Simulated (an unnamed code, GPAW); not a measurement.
# Optical response of ZnH2S2 (model structure), part 2 of 3

Aim: the dielectric function of ZnH2S2 (model structure), and the optical constants that follow from it. The structure is a model built here, which may or may not match a known phase. It was built so: All Cd replaced by Zn and O replaced by S in the P-3m1 structure of CdH2O2. The cell is first relaxed with the unnamed code.

GPAW 26.7.0; DFT, PBE, plane-wave PAW (GPAW data sets), scalar-relativistic, RPA, optical limit.

So far: Starting point; Relaxation.

### Step 3. Ground state

First the ground state: is it a metal or has it a gap?

This step: DFT, PBE, plane-wave PAW (GPAW data sets), scalar-relativistic, ground state (GPAW 26.7.0).

Input file gs.py:

```python
from ase import Atoms
from ase.dft.bandgap import bandgap
from gpaw import GPAW, PW, FermiDirac

atoms = Atoms(['Zn', 'S', 'S', 'H', 'H'],
              cell=[[3.90271509, 0.00000000, 0.00000000],
                    [-1.95135755, 3.37985041, 0.00000000],
                    [0.00000000, 0.00000000, 6.28132784]],
              scaled_positions=[[1.00000000, 1.00000000, 0.00000000],
                                [0.33333333, 0.66666667, 0.19092333],
                                [0.66666667, 0.33333333, 0.80907667],
                                [0.33333333, 0.66666667, 0.40691437],
                                [0.66666667, 0.33333333, 0.59308563]],
              pbc=[True, True, True])
atoms.calc = GPAW(mode=PW(450), xc='PBE', kpts={'size': (7, 7, 4), 'gamma': True},
                  occupations=FermiDirac(0.05), maxiter=150, txt='gs.txt')
print('energy (eV)', atoms.get_potential_energy())
print('Fermi level (eV)', atoms.calc.get_fermi_level())
print('valence electrons', atoms.calc.get_number_of_electrons())
print('gap (eV)', bandgap(atoms.calc, output=None)[0])
print('direct gap (eV)', bandgap(atoms.calc, direct=True, output=None)[0])
atoms.calc.write('gs.gpw')
```

On the command line:

```console
> OMP_NUM_THREADS=1 python gs.py
```

Numbers of over 12 decimals in the logs are rounded to 6 here.

The log of the run:

```text
__  _  _
 | _ |_)|_||  |
 |__||  | ||/\| - 26.7.0

Versions:
  Python: 3.12.14
  ASE:    3.29.0
  Numpy:  2.5.5
  Scipy:  1.18.1
  Libxc:  7.0.0

Input parameters:
  mode=PW(ecut=450.000000),
  kpts=MonkhorstPack(size=(7, 7, 4), gamma=True),
  maxiter=150,
  occupations=Occupations(name='fermi-dirac', width=0.05, fixmagmom=False),
  xc=XC(name='PBE')

Diagonalizing LCAO Hamiltonian
Converting LCAO to pw mode

            S

        H   H

        S
              Zn

Atoms  # Å, Bohr magnetons
|   | symbol |         x |        y |        z |    initial magnetic moments |
| 0 |     Zn |  1.951358 | 3.379850 | 0.000000 | ( 0.0000,  0.0000,  0.0000) |
| 1 |      S | -0.000000 | 2.253234 | 1.199252 | ( 0.0000,  0.0000,  0.0000) |
| 2 |      S |  1.951358 | 1.126617 | 5.082076 | ( 0.0000,  0.0000,  0.0000) |
| 3 |      H | -0.000000 | 2.253234 | 2.555963 | ( 0.0000,  0.0000,  0.0000) |
| 4 |      H |  1.951358 | 1.126617 | 3.725365 | ( 0.0000,  0.0000,  0.0000) |

Unit cell  # Å
| periodic |         x |        y |        z |  lengths |     angles |
|      yes |  3.902715 | 0.000000 | 0.000000 | 3.902715 |  90.000000 |
|      yes | -1.951358 | 3.379850 | 0.000000 | 3.902715 |  90.000000 |
|      yes |  0.000000 | 0.000000 | 6.281328 | 6.281328 | 120.000000 |

Number of symmetries: 4
Symmetry operations  # r_c * U_cc + t_c -> r_c
|   | kind |            matrix            |
| 0 |  E   |  1, 0, 0,  0, 1, 0,  0, 0, 1 |
| 1 |  C2  |  0, 1, 0,  1, 0, 0,  0, 0,-1 |
| 2 |  σ   |  0,-1, 0, -1, 0, 0,  0, 0, 1 |
| 3 |  i   | -1, 0, 0,  0,-1, 0,  0, 0,-1 |

BZ-sampling:
  Number of BZ points: 196
  Number of IBZ points: 60

  Monkhorst-Pack size: [7, 7, 4]
  Monkhorst-Pack shift: [0.0, 0.0, 0.125]

K-points  # in reciprocal-cell coordinates
|     |                                coordinates |     weight |
|   0 | (  0.00000000,   0.00000000,   0.00000000) | 0.00510204 |
|   1 | (  0.00000000,   0.00000000,   0.25000000) | 0.01020408 |
|   2 | (  0.00000000,   0.00000000,   0.50000000) | 0.00510204 |
|   3 | (  0.14285714,  -0.14285714,  -0.25000000) | 0.01020408 |
|   4 | (  0.14285714,  -0.14285714,   0.00000000) | 0.01020408 |
|   5 | (  0.14285714,  -0.14285714,   0.25000000) | 0.01020408 |
|   6 | (  0.14285714,  -0.14285714,   0.50000000) | 0.01020408 |
|   7 | (  0.14285714,   0.00000000,  -0.25000000) | 0.02040816 |
|   8 | (  0.14285714,   0.00000000,   0.00000000) | 0.02040816 |
|   9 | (  0.14285714,   0.00000000,   0.25000000) | 0.02040816 |
| ... |                                            |            |
|  59 | (  0.42857143,   0.42857143,   0.50000000) | 0.01020408 |

Plane wave coefficients: 1822
Cutoff: 450.000000 eV

Spin-components: 1 (collinear spins)
Bands:           19
Projectors:      22
Spin-degeneracy: 2
Datatype:        complex128

Parallelization:
  kpt:    1
  domain: 1
  band:   1

Density:
  Valence electrons: 26.0
  Components: 1
  Grid points: [20 20 32]
  Charge: 0.0  # |e|

Potential:
  Grid points: [20 20 32]

species:
  Zn:
    name:    Zinc
    id:
    Z:       30.0
    valence: 12
    core:    18
    charge:  0.0  # [|e|]
    compensation charges:
      type: gauss
      rc: 0.37  # [Å]
      lmax: 2
    cutoffs:
      filter: 2.14  # [Å]
      core: 2.28  # [Å]
    projectors
    | kind |    occ | energy [eV] | rcut [Å] |
    |   4s |  2.000 |      -5.977 |    1.286 |
    |   4p |  0.000 |      -1.117 |    1.270 |
    |   3d | 10.000 |     -10.142 |    1.180 |
    |    s |        |      21.234 |    1.286 |
    |    p |        |      26.095 |    1.270 |
    |    d |        |      17.070 |    1.180 |

    Using partial waves for Zn as LCAO basis

  S:
    name:    Sulfur
    id:
    Z:       16.0
    valence: 6
    core:    10
    charge:  0.0  # [|e|]
    compensation charges:
      type: gauss
      rc: 0.24  # [Å]
      lmax: 2
    cutoffs:
      filter: 1.77  # [Å]
      core: 1.66  # [Å]
    projectors
    | kind |    occ | energy [eV] | rcut [Å] |
    |   3s |  2.000 |     -17.254 |    0.974 |
    |   3p |  4.000 |      -7.008 |    0.979 |
    |    s |        |       9.957 |    0.974 |
    |    p |        |      20.203 |    0.979 |
    |    d |        |       0.000 |    0.900 |

    Using partial waves for S as LCAO basis

  H:
    name:    Hydrogen
    id:
    Z:       1.0
    valence: 1
    core:    0
    charge:  0.0  # [|e|]
    compensation charges:
      type: gauss
      rc: 0.15  # [Å]
      lmax: 2
    cutoffs:
      filter: 0.85  # [Å]
      core: 0.53  # [Å]
    projectors
    | kind |    occ | energy [eV] | rcut [Å] |
    |   1s |  1.000 |      -6.494 |    0.476 |
    |    s |        |      20.717 |    0.476 |
    |    p |        |       0.000 |    0.476 |

    Using partial waves for H as LCAO basis

Reference energy: -70601.546773  # eV

eigensolver:
  PPCG
  Converge bands: occupied
  niter=2

density mixing:
  MSR1-Mixer
  Pratt-step length: 0.05
  Maximum mixing coefficient: 0.75
  Old densities: 10
  SVD Regularization: 0.005
  Good broyden scale: 1.0
  Trust region scale: 1.0
  Backstep threshold: 4.0
  History deletion threshold: 6.0
  Fourier metric: weight=20.0, sigma=0.015

occupation numbers:
  Fermi-Dirac:
    width: 0.0500  # eV

poisson solver:
  ecut: 3600.000000  # eV

xc functional:
  name: PBE with 2 nearest neighbor stencil

convergence criteria:
- Maximum [total energy] change in last 3 cyles: 0.0005 eV / valence electron
- Maximum integral of absolute [dens]ity change: 0.0001 electrons / valence electron
- Maximum integral of absolute [eigenst]ate change: 4e-08 eV^2 / valence electron
maximum number of iterations: 150

SCF iterations
|iter     |      energy | eigst |  dens |
|iter:   1||  -18.063251 | +0.44 |       |
|iter:   2||  -17.961457 | -1.11 | -1.04 |
|iter:   3||  -17.430400 | -0.71 | -1.08 |
|iter:   4||  -17.392523 | -1.79 | -1.59 |
|iter:   5||  -17.378122 | -2.86 | -1.94 |
|iter:   6||  -17.378653 | -3.39 | -2.38 |
|iter:   7||  -17.378726c| -4.71 | -2.98 |
|iter:   8||  -17.378731c| -5.36 | -3.37 |
|iter:   9||  -17.378732c| -6.22 | -3.95 |
|iter:  10||  -17.378733c| -7.16 | -4.53c|
|iter:  11||  -17.378733c| -8.41c| -5.34c|

Converged in 11 steps
Energy contributions relative to reference atoms: (reference = -70601.546773)

Energy contributions:
  Kinetic:          24.092613
  Coulomb:         -23.554103
  Zero:              0.051434
  External:          0.000000
  Xc:              -17.968677
  Entropy:          -0.000000
  Spinorbit:         0.000000
  ----------------------------
  Free energy:     -17.378733
  Extrapolated:    -17.378733

dipole moment: (10.908532, -6.298043, -11.704682)  # |e|*Ang

Fermi level: 3.037
Eigenvalues  # (at kpt = [0.000, 0.000, 0.000])
| band index |      eig [eV] | occ [0-2] |
|          0 |       -11.520 |     2.000 |
|        ... |               |           |
|          5 |        -3.758 |     2.000 |
|          6 |        -3.758 |     2.000 |
|          7 |        -3.501 |     2.000 |
|          8 |        -1.599 |     2.000 |
|          9 |         1.379 |     2.000 |
|         10 |         1.379 |     2.000 |
|         11 |         1.511 |     2.000 |
|         12 |         1.511 |     2.000 |
|         13 |         4.160 |     0.000 |
|         14 |         5.346 |     0.000 |
|         15 |         7.337 |     0.000 |
|         16 |         8.579 |     0.000 |
|         17 |         8.579 |     0.000 |
|         18 |        10.144 |     0.000 |

Gap: 2.235 eV
Transition (v -> c):
  (s=0, k=23, n=12, [0.29, 0.00, 0.00]) -> (s=0, k=0, n=13, [0.00, 0.00, 0.00])
Direct/indirect transitions are different
Direct gap: 2.648 eV
Transition at: (s=0, k=0, n=12, [0.00, 0.00, 0.00])

--- standard output ---
energy (eV) -17.378733
Fermi level (eV) 3.037075
valence electrons 26.0
gap (eV) 2.234965
direct gap (eV) 2.648035
```

This step gave:

| Property | Result |
| --- | --- |
| energy | -17.38 eV |
| Fermi energy | 3.037 eV |
| gap on the k-mesh | 2.235 eV |
| direct gap on the mesh | 2.648 eV |
| electrons | 26 |

There is a gap, 2.23 eV on this mesh (points off the mesh can give less), so no carriers' term is needed.

### Step 4. Bands for the response

The response needs many more empty bands than the density does.

This step: DFT, PBE, plane-wave PAW (GPAW data sets), scalar-relativistic, bands at fixed density (GPAW 26.7.0).

Input file nscf.py:

```python
from ase.dft.bandgap import bandgap
from gpaw import GPAW, FermiDirac

calc = GPAW('gs.gpw').fixed_density(kpts={'size': (12, 12, 6), 'gamma': True}, nbands=48, convergence={'bands': 42},
                                    occupations=FermiDirac(0.001), txt='nscf.txt')
print('gap (eV)', bandgap(calc, output=None)[0])
print('direct gap (eV)', bandgap(calc, direct=True, output=None)[0])
print('top band over the Fermi level (eV)', min(calc.get_eigenvalues(kpt=k)[41] for k in range(len(calc.get_ibz_k_points()))) - calc.get_fermi_level())
calc.write('full.gpw', mode='all')
```

On the command line:

```console
> OMP_NUM_THREADS=1 python nscf.py
```

The log of the run:

```text
Diagonalizing LCAO Hamiltonian
Converting LCAO to pw mode
convergence criteria:
- Maximum integral of absolute [eigenst]ate change: 4e-08 eV^2 / valence electron
maximum number of iterations: 150

SCF iterations
|iter     |      energy | eigst |  dens |
|iter:   1||             | +3.64 |       |
|iter:   2||             | +2.43 |       |
|iter:   3||             | +1.91 |       |
|iter:   4||             | +1.19 |       |
|iter:   5||             | +0.79 |       |
|iter:   6||             | -0.05 |       |
|iter:   7||             | -0.64 |       |
|iter:   8||             | -1.50 |       |
|iter:   9||             | -2.16 |       |
|iter:  10||             | -2.97 |       |
|iter:  11||             | -3.65 |       |
|iter:  12||             | -4.41 |       |
|iter:  13||             | -5.10 |       |
|iter:  14||             | -5.85 |       |
|iter:  15||             | -6.61 |       |
|iter:  16||             | -7.28 |       |
|iter:  17||             | -7.83c|       |
SCF steps: 17
  __  _  _
 | _ |_)|_||  |
 |__||  | ||/\| - 26.7.0

Versions:
  Python: 3.12.14
  ASE:    3.29.0
  Numpy:  2.5.5
  Scipy:  1.18.1
  Libxc:  7.0.0

Input parameters:
  mode=PW(ecut=450.000000),
  convergence={'bands': 42},
  gpts=array([20, 20, 32]),
  kpts=MonkhorstPack(size=(12, 12, 6), gamma=True),
  maxiter=150,
  nbands=48,
  occupations=Occupations(name='fermi-dirac', width=0.001, fixmagmom=False),
  parallel={},
  xc=XC(name='PBE')

--- standard output ---
gap (eV) 2.230914
direct gap (eV) 2.648035
top band over the Fermi level (eV) 22.697739
```

Numbers from this step:

| Property | Result |
| --- | --- |
| gap on the k-mesh | 2.231 eV |

(Continued in part 3 of 3.)

[Machine, clock and banner lines and Python warnings are left out of the logs.]

[Logs are printed without paths, hosts, clocks, repeated set-up lines and the standing remarks that a program may print on its own settings, such as how far it seeks lower states.]

[Hosts, paths, dates, database ids (printed as entryN), source tags and the programs' standing remarks are cut or masked in the printed files.]
